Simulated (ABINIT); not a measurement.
# Completion of the band sum in GW: MgO (Fm-3m), part 2 of 2

Wanted: gap and time of MgO (Fm-3m) with truncated and completed band sums.

ABINIT 10.8.3.22 (patched build); PBE and many-body steps on it, plane waves. Known limits of the many-body steps: not at the basis limit; coarse k mesh.

So far. Step 3 (Screening, 4×4×4 mesh, 33 bands, screening to 152.4 eV): Local fields lower ε∞ by 6 %. On a Γ-centred mesh this coarse the value itself is usually too large, while a short band sum pulls it down. Step 4 (33 bands): The gap on the mesh goes from 4.89 eV to 7.01 eV, a correction of +2.11 eV.

### Step 6. 16 bands

This step: G0W0 on PBE, plane waves, norm-conserving pseudopotentials.

The input, run.abi:

```
acell 3*1.0 Angstrom
rprim 
  -0.000000000000 2.097001392700 2.097001392700
  2.097001392700 -0.000000000000 2.097001392700
  2.097001392700 2.097001392700 -0.000000000000
ntypat 2
znucl 12 8
natom 2
typat 1 2
xred 
  0.000000000000 0.000000000000 0.000000000000
  0.500000000000 0.500000000000 0.500000000000
pp_dirpath "pseudos"
pseudos "Mg.upf, O.upf"
ecut 38
ngkpt 4 4 4
nshiftk 1
shiftk 0 0 0
kptopt 1
chksymbreak 0
istwfk *1
occopt 1
irdwfk 1
optdriver 4
nband 16
gwcalctyp 0
ecutsigx 38
symsigma 1
nkptgw 1
kptgw 
  0.0000000000 0.0000000000 0.0000000000
bdgw 
  6 12
ecuteps 5.6
irdscr 1
ppmodel 1
indata_prefix "in"
outdata_prefix "out"
tmpdata_prefix "tmp"
```

Launch:

```
abinit run.abi > log
```

Numbers of over 12 decimals in the logs are rounded to 6 here.

What it wrote:

```text
.Version 10.8.3.22 of ABINIT. v10.8.2 released Aug 2026.

 Symmetries : space group Fm -3 m (#225); Bravais cF (face-center cubic)
[... echo of the input left out ...]
== DATASET  1 ==================================================================
-   mpi_nproc: 1, omp_nthreads: -1 (-1 if OMP is not activated)

--- !DatasetInfo
iteration_state: {dtset: 1, }
dimensions: {natom: 2, nkpt: 8, mband: 16, nsppol: 1, nspinor: 1, nspden: 1, mpw: 1411, }
cutoff_energies: {ecut:  38.0, pawecutdg:  -1.0, }
electrons: {nelect:   1.60000000E+01, charge:   0.00000000E+00, occopt:   1.00000000E+00, tsmear:   1.00000000E-02, }

 SIGMA: Calculation of the GW corrections

 Based on a program developped by R.W. Godby, V. Olevano, G. Onida, and L. Reining.
 Incorporated in ABINIT by V. Olevano, G.-M. Rignanese, and M. Torrent.
.Using double precision arithmetic ; gwpc =  8

[... cell and pseudopotentials left out ...]
--------------------------------------------------------------------------------

 ==== K-mesh for the wavefunctions ====
 Number of points in the irreducible wedge :     8
[... list of points left out ...]
 Together with 48 symmetry operations and time-reversal symmetry
 yields    64 points in the full Brillouin Zone.

 ==== Q-mesh for screening function ====
 Number of points in the irreducible wedge :     8
[... list of points left out ...]
 Together with 48 symmetry operations and time-reversal symmetry
 yields    64 points in the full Brillouin Zone.

 vcoul_init : cutoff-mode = AUXILIARY_FUNCTION
 q-points for optical limit:   1
     1)      0.000010    0.000020    0.000030
 setmesh: FFT mesh size selected  =    32x   32x   32
          total number of points  =        32768

 Number of electrons calculated from density =   16.0000; Expected =   16.0000
[...]
number of q-points in BZ                           64
 number of frequencies for dSigma/dE                 9
 frequency step for dSigma/dE [eV]                0.25
 number of omega for Sigma on real axis              0
 max omega for Sigma on real axis  [eV]           0.00
 zcut for avoiding poles [eV]                     0.10

 EPSILON^-1 parameters (SCR file):
 dimension of the eps^-1 matrix on file             65
 dimension of the eps^-1 matrix used                65
 number of plane-waves for wavefunctions          1411
 number of bands                                    16
 number of q-points in IBZ                           8
 number of frequencies                               2
 number of real frequencies                          1
 number of imag frequencies                          1

 matrix elements of self-energy operator (all in [eV])

 Perturbative Calculation

--- !SelfEnergy_ee
iteration_state: {dtset: 1, }
kpoint     : [   0.000,    0.000,    0.000, ]
spin       : 1
KS_gap     :    4.895
QP_gap     :    7.174
Delta_QP_KS:    2.279
data: !SigmaeeData |
     Band     E0 <VxcDFT>   SigX SigC(E0)      Z dSigC/dE  Sig(E)    E-E0       E
        6   4.841 -20.158 -25.612   4.784   0.806  -0.241 -20.698  -0.540   4.301
        7   4.841 -20.158 -25.612   4.784   0.806  -0.241 -20.698  -0.540   4.301
        8   4.841 -20.158 -25.612   4.784   0.806  -0.241 -20.698  -0.540   4.301
        9   9.736 -13.556  -8.781  -2.743   0.855  -0.169 -11.818   1.739  11.474
       10  20.877  -9.636  -3.703  -3.267   0.868  -0.152  -7.322   2.315  23.191
       11  20.877  -9.636  -3.703  -3.267   0.868  -0.152  -7.322   2.315  23.191
       12  20.877  -9.636  -3.703  -3.267   0.868  -0.152  -7.322   2.315  23.191

== END DATASET(S) ==============================================================
================================================================================

 -outvars: echo values of variables after computation  --------
           etotal      0.0000000000E+00
            nband          16
             nkpt           8
          spgroup         225
 [... the other variables as echoed above ...]

 Calculation completed.
```

Elapsed: 2.1 s, on 1 MPI rank of Arm Neoverse V1, shared host; peak memory 0.11 GiB.

This step gave:

```
G0W0 gap on the points computed              : 7.173 eV
starting gap on the mesh                     : 4.895 eV
k of the valence top                         : 0, 0, 0
k of the conduction bottom                   : 0, 0, 0
Z at the valence top                         : 0.806
Z at the conduction bottom                   : 0.855
least direct G0W0 gap on the computed points : 7.173 eV
```

Against G0W0 in ABINIT (4×4×4 mesh, 33 bands, screening to 152.4 eV, Godby-Needs plasmon pole), the gap moves by +0.165 eV.

### Step 7. Screening, 4×4×4 mesh, 16 bands, screening to 152.4 eV

This step: RPA screening on PBE, plane waves, norm-conserving pseudopotentials.

Edit run.abi of step 6 so:

```diff
@@ -23,15 +23,10 @@
 irdwfk 1
-optdriver 4
+optdriver 3
 nband 16
-gwcalctyp 0
-ecutsigx 38
-symsigma 1
-nkptgw 1
-kptgw 
-  0.0000000000 0.0000000000 0.0000000000
-bdgw 
-  6 12
 ecuteps 5.6
-irdscr 1
-ppmodel 1
+inclvkb 2
+awtr 1
+symchi 1
+gwcomp 1
+gwencomp 3
 indata_prefix "in"
```

Launch:

```
abinit run.abi > log
```

What it wrote:

```text
.Version 10.8.3.22 of ABINIT. v10.8.2 released Aug 2026.

 Symmetries : space group Fm -3 m (#225); Bravais cF (face-center cubic)
[... echo of the input left out ...]
== DATASET  1 ==================================================================
-   mpi_nproc: 1, omp_nthreads: -1 (-1 if OMP is not activated)

--- !DatasetInfo
iteration_state: {dtset: 1, }
dimensions: {natom: 2, nkpt: 8, mband: 16, nsppol: 1, nspinor: 1, nspden: 1, mpw: 1411, }
cutoff_energies: {ecut:  38.0, pawecutdg:  -1.0, }
[...]
--------------------------------------------------------------------------------
[... chi0 elements left out ...]
 For q-point:  0.000010 0.000020 0.000030
  dielectric constant =   3.1412
  dielectric constant without local fields =   3.3008

  Average fulfillment of the sum rule on Im[epsilon] for q-point    1 :    126.53  [%]
[... wings left out ...]
  q-point number  2        q = ( 0.250000, 0.000000, 0.000000) [r.l.u.]
--------------------------------------------------------------------------------
[... chi0 elements left out ...]
  Average fulfillment of the sum rule on Im[epsilon] for q-point    2 :    134.15  [%]

 [... 6 further q-points ...]
```

It took 8.1 s on 1 MPI rank; peak memory 0.11 GiB.

Numbers from this step:

| Quantity | Value |
| --- | --- |
| ε∞ with local fields, on this mesh, along the program's q direction | 3.141 |
| the same without local fields | 3.301 |
| plasma frequency | 34.59 eV |
| plane waves in the screening matrix | 65 |

### Step 8. 16 bands, completed

This step: G0W0 on PBE, plane waves, norm-conserving pseudopotentials.

Edit run.abi of step 7 so:

```diff
@@ -23,8 +23,15 @@
 irdwfk 1
-optdriver 3
+optdriver 4
 nband 16
+gwcalctyp 0
+ecutsigx 38
+symsigma 1
+nkptgw 1
+kptgw 
+  0.0000000000 0.0000000000 0.0000000000
+bdgw 
+  6 12
 ecuteps 5.6
-inclvkb 2
-awtr 1
-symchi 1
+irdscr 1
+ppmodel 1
 gwcomp 1
```

Launch:

```
abinit run.abi > log
```

What it wrote:

```text
.Version 10.8.3.22 of ABINIT. v10.8.2 released Aug 2026.

 Symmetries : space group Fm -3 m (#225); Bravais cF (face-center cubic)
[... echo of the input left out ...]
== DATASET  1 ==================================================================
-   mpi_nproc: 1, omp_nthreads: -1 (-1 if OMP is not activated)

--- !DatasetInfo
iteration_state: {dtset: 1, }
dimensions: {natom: 2, nkpt: 8, mband: 16, nsppol: 1, nspinor: 1, nspden: 1, mpw: 1411, }
cutoff_energies: {ecut:  38.0, pawecutdg:  -1.0, }
[...]
10  20.877  -9.636  -3.703  -4.036   0.875  -0.142  -7.975   1.661  22.538
       11  20.877  -9.636  -3.703  -4.036   0.875  -0.142  -7.975   1.661  22.538
       12  20.877  -9.636  -3.703  -4.036   0.875  -0.142  -7.975   1.661  22.538

== END DATASET(S) ==============================================================
================================================================================

 -outvars: echo values of variables after computation  --------
           etotal      0.0000000000E+00
            nband          16
             nkpt           8
          spgroup         225
 [... the other variables as echoed above ...]

 Calculation completed.
```

Wall time 2.1 s (1 MPI rank); peak memory 0.11 GiB.

This step gave:

```yaml
g0w0_gap_on_the_points_computed: 7.164 eV
starting_gap_on_the_mesh: 4.895 eV
k_of_the_valence_top: 0, 0, 0
k_of_the_conduction_bottom: 0, 0, 0
least_direct_g0w0_gap_on_the_computed_points: 7.164 eV
```

Against G0W0 in ABINIT (4×4×4 mesh, 33 bands, screening to 152.4 eV, Godby-Needs plasmon pole), the gap moves by +0.156 eV.

### Step 9. Screening, 4×4×4 mesh, 17 bands, screening to 152.4 eV

This step: RPA screening on PBE, plane waves, norm-conserving pseudopotentials.

Edit run.abi of step 8 so:

```diff
@@ -23,17 +23,8 @@
 irdwfk 1
-optdriver 4
-nband 16
-gwcalctyp 0
-ecutsigx 38
-symsigma 1
-nkptgw 1
-kptgw 
-  0.0000000000 0.0000000000 0.0000000000
-bdgw 
-  6 12
+optdriver 3
+nband 17
 ecuteps 5.6
-irdscr 1
-ppmodel 1
-gwcomp 1
-gwencomp 3
+inclvkb 2
+awtr 1
+symchi 1
 indata_prefix "in"
```

Launch:

```
abinit run.abi > log
```

What it wrote:

```text
.Version 10.8.3.22 of ABINIT. v10.8.2 released Aug 2026.

 Symmetries : space group Fm -3 m (#225); Bravais cF (face-center cubic)
[... echo of the input left out ...]
== DATASET  1 ==================================================================
-   mpi_nproc: 1, omp_nthreads: -1 (-1 if OMP is not activated)

--- !DatasetInfo
iteration_state: {dtset: 1, }
dimensions: {natom: 2, nkpt: 8, mband: 17, nsppol: 1, nspinor: 1, nspden: 1, mpw: 1411, }
cutoff_energies: {ecut:  38.0, pawecutdg:  -1.0, }
[...]
--------------------------------------------------------------------------------
[... chi0 elements left out ...]
 For q-point:  0.000010 0.000020 0.000030
  dielectric constant =   3.1455
  dielectric constant without local fields =   3.3211

  Average fulfillment of the sum rule on Im[epsilon] for q-point    1 :     13.03  [%]
[... wings left out ...]
  q-point number  2        q = ( 0.250000, 0.000000, 0.000000) [r.l.u.]
--------------------------------------------------------------------------------
[... chi0 elements left out ...]
  Average fulfillment of the sum rule on Im[epsilon] for q-point    2 :     33.39  [%]

 [... 6 further q-points ...]
```

It took 3.8 s on 1 MPI rank; peak memory 0.09 GiB.

Numbers from this step:

* ε∞ with local fields, on this mesh, along the program's q direction: 3.146
* the same without local fields: 3.321
* plasma frequency: 34.59 eV
* plane waves in the screening matrix: 65

### Step 10. 17 bands

This step: G0W0 on PBE, plane waves, norm-conserving pseudopotentials.

Edit run.abi of step 9 so:

```diff
@@ -23,8 +23,15 @@
 irdwfk 1
-optdriver 3
+optdriver 4
 nband 17
+gwcalctyp 0
+ecutsigx 38
+symsigma 1
+nkptgw 1
+kptgw 
+  0.0000000000 0.0000000000 0.0000000000
+bdgw 
+  6 12
 ecuteps 5.6
-inclvkb 2
-awtr 1
-symchi 1
+irdscr 1
+ppmodel 1
 indata_prefix "in"
```

Launch:

```
abinit run.abi > log
```

What it wrote:

```text
.Version 10.8.3.22 of ABINIT. v10.8.2 released Aug 2026.

 Symmetries : space group Fm -3 m (#225); Bravais cF (face-center cubic)
[... echo of the input left out ...]
== DATASET  1 ==================================================================
-   mpi_nproc: 1, omp_nthreads: -1 (-1 if OMP is not activated)

--- !DatasetInfo
iteration_state: {dtset: 1, }
dimensions: {natom: 2, nkpt: 8, mband: 17, nsppol: 1, nspinor: 1, nspden: 1, mpw: 1411, }
cutoff_energies: {ecut:  38.0, pawecutdg:  -1.0, }
[...]
10  20.877  -9.636  -3.703  -3.338   0.869  -0.150  -7.380   2.257  23.134
       11  20.877  -9.636  -3.703  -3.338   0.869  -0.150  -7.380   2.257  23.134
       12  20.877  -9.636  -3.703  -3.338   0.869  -0.150  -7.380   2.257  23.134

== END DATASET(S) ==============================================================
================================================================================

 -outvars: echo values of variables after computation  --------
           etotal      0.0000000000E+00
            nband          17
             nkpt           8
          spgroup         225
 [... the other variables as echoed above ...]

 Calculation completed.
```

Wall time 2.1 s (1 MPI rank); peak memory 0.11 GiB.

This step gave:

```
G0W0 gap on the points computed              : 7.155 eV
starting gap on the mesh                     : 4.895 eV
k of the valence top                         : 0, 0, 0
k of the conduction bottom                   : 0, 0, 0
least direct G0W0 gap on the computed points : 7.155 eV
```

Against G0W0 in ABINIT (4×4×4 mesh, 33 bands, screening to 152.4 eV, Godby-Needs plasmon pole), the gap moves by +0.147 eV.

### Step 11. Screening, 4×4×4 mesh, 17 bands, screening to 152.4 eV

This step: RPA screening on PBE, plane waves, norm-conserving pseudopotentials.

Edit run.abi of step 10 so:

```diff
@@ -23,15 +23,10 @@
 irdwfk 1
-optdriver 4
+optdriver 3
 nband 17
-gwcalctyp 0
-ecutsigx 38
-symsigma 1
-nkptgw 1
-kptgw 
-  0.0000000000 0.0000000000 0.0000000000
-bdgw 
-  6 12
 ecuteps 5.6
-irdscr 1
-ppmodel 1
+inclvkb 2
+awtr 1
+symchi 1
+gwcomp 1
+gwencomp 3
 indata_prefix "in"
```

Launch:

```
abinit run.abi > log
```

What it wrote:

```text
.Version 10.8.3.22 of ABINIT. v10.8.2 released Aug 2026.

 Symmetries : space group Fm -3 m (#225); Bravais cF (face-center cubic)
[... echo of the input left out ...]
== DATASET  1 ==================================================================
-   mpi_nproc: 1, omp_nthreads: -1 (-1 if OMP is not activated)

--- !DatasetInfo
iteration_state: {dtset: 1, }
dimensions: {natom: 2, nkpt: 8, mband: 17, nsppol: 1, nspinor: 1, nspden: 1, mpw: 1411, }
cutoff_energies: {ecut:  38.0, pawecutdg:  -1.0, }
[...]
--------------------------------------------------------------------------------
[... chi0 elements left out ...]
 For q-point:  0.000010 0.000020 0.000030
  dielectric constant =   3.1539
  dielectric constant without local fields =   3.3211

  Average fulfillment of the sum rule on Im[epsilon] for q-point    1 :    124.30  [%]
[... wings left out ...]
  q-point number  2        q = ( 0.250000, 0.000000, 0.000000) [r.l.u.]
--------------------------------------------------------------------------------
[... chi0 elements left out ...]
  Average fulfillment of the sum rule on Im[epsilon] for q-point    2 :    129.61  [%]

 [... 6 further q-points ...]
```

Wall time 8.3 s (1 MPI rank); peak memory 0.11 GiB.

This step gave:

- ε∞ with local fields, on this mesh, along the program's q direction: 3.154
- the same without local fields: 3.321
- plasma frequency: 34.59 eV
- plane waves in the screening matrix: 65

### Step 12. 17 bands, completed

This step: G0W0 on PBE, plane waves, norm-conserving pseudopotentials.

Edit run.abi of step 11 so:

```diff
@@ -23,8 +23,15 @@
 irdwfk 1
-optdriver 3
+optdriver 4
 nband 17
+gwcalctyp 0
+ecutsigx 38
+symsigma 1
+nkptgw 1
+kptgw 
+  0.0000000000 0.0000000000 0.0000000000
+bdgw 
+  6 12
 ecuteps 5.6
-inclvkb 2
-awtr 1
-symchi 1
+irdscr 1
+ppmodel 1
 gwcomp 1
```

Launch:

```
abinit run.abi > log
```

What it wrote:

```text
.Version 10.8.3.22 of ABINIT. v10.8.2 released Aug 2026.

 Symmetries : space group Fm -3 m (#225); Bravais cF (face-center cubic)
[... echo of the input left out ...]
== DATASET  1 ==================================================================
-   mpi_nproc: 1, omp_nthreads: -1 (-1 if OMP is not activated)

--- !DatasetInfo
iteration_state: {dtset: 1, }
dimensions: {natom: 2, nkpt: 8, mband: 17, nsppol: 1, nspinor: 1, nspden: 1, mpw: 1411, }
cutoff_energies: {ecut:  38.0, pawecutdg:  -1.0, }
[...]
10  20.877  -9.636  -3.703  -4.090   0.869  -0.150  -8.034   1.603  22.480
       11  20.877  -9.636  -3.703  -4.090   0.869  -0.150  -8.034   1.603  22.480
       12  20.877  -9.636  -3.703  -4.090   0.869  -0.150  -8.034   1.603  22.480

== END DATASET(S) ==============================================================
================================================================================

 -outvars: echo values of variables after computation  --------
           etotal      0.0000000000E+00
            nband          17
             nkpt           8
          spgroup         225
 [... the other variables as echoed above ...]

 Calculation completed.
```

Wall time 2.2 s (1 MPI rank); peak memory 0.11 GiB.

This step gave:

```yaml
g0w0_gap_on_the_points_computed: 7.154 eV
starting_gap_on_the_mesh: 4.895 eV
k_of_the_valence_top: 0, 0, 0
k_of_the_conduction_bottom: 0, 0, 0
least_direct_g0w0_gap_on_the_computed_points: 7.154 eV
```

Against G0W0 in ABINIT (4×4×4 mesh, 33 bands, screening to 152.4 eV, Godby-Needs plasmon pole), the gap moves by +0.146 eV.

### Step 13. Side by side

Times are wall times on 1 MPI rank of Arm Neoverse V1, shared host, good to a factor of about two. A run's time includes the screening step that it read.

| run | mesh | bands | screening cutoff (eV) | DFT gap (eV) | gap on the mesh (eV) | direct (eV) | ε∞ used | time |
| --- | --- | --- | --- | --- | --- | --- | --- | --- |
| 33 bands | 4×4×4 | 33 | 152.4 | 4.895 | 7.008 | 7.008 | 3.19 | 10 s |
| 16 bands | 4×4×4 | 16 | 152.4 | 4.895 | 7.173 | 7.173 | 3.13 | 5.7 s |
| 16 bands, completed | 4×4×4 | 16 | 152.4 | 4.895 | 7.164 | 7.164 | 3.14 | 10 s |
| 17 bands | 4×4×4 | 17 | 152.4 | 4.895 | 7.155 | 7.155 | 3.15 | 5.9 s |
| 17 bands, completed | 4×4×4 | 17 | 152.4 | 4.895 | 7.154 | 7.154 | 3.15 | 11 s |

### Step 14. What came out

- 33 bands: 7.008 eV
- 16 bands: 7.173 eV
- 16 bands, completed: 7.164 eV
- 17 bands: 7.155 eV
- 17 bands, completed: 7.154 eV

16 bands: +0.165 eV against 33 bands. 16 bands, completed: +0.156 eV against 33 bands. 17 bands: +0.147 eV against 33 bands. 17 bands, completed: +0.146 eV against 33 bands. The row with most bands is itself short of the limit, so it is no exact reference, and agreement of a truncated run with it can be a cancellation between the edges. In the G0W0 runs levels were corrected at 1 k point alone, so a gap called «on the mesh» is the least over those, and an edge elsewhere would be missed. The 4×4×4 mesh is coarse for this cell, which bears on the long-range parts of exchange and screening.

[Paths, hosts, dates, memory and timing lines, banners, echoed tables and standing remarks are left out of the program output.]

[Logs are printed without paths, hosts, clocks, repeated set-up lines and the standing remarks that a program may print on its own settings, such as how far it seeks lower states.]

[Runs of the session that timed out or met a known fault of the program may be left out.]

[Hosts, paths, dates, database ids (printed as entryN), source tags and the programs' standing remarks are cut or masked in the printed files.]

[G0W0 gaps are taken among the corrected bands and points alone; a level outside them can change the order at an edge.]

[Where the unnamed code stands beside ABINIT at settings called matched, ABINIT's density can come from a denser mesh and the files from another edition; pairs whose starting gaps differed by over 0.03 eV were left out, so agreement reads better than it is.]
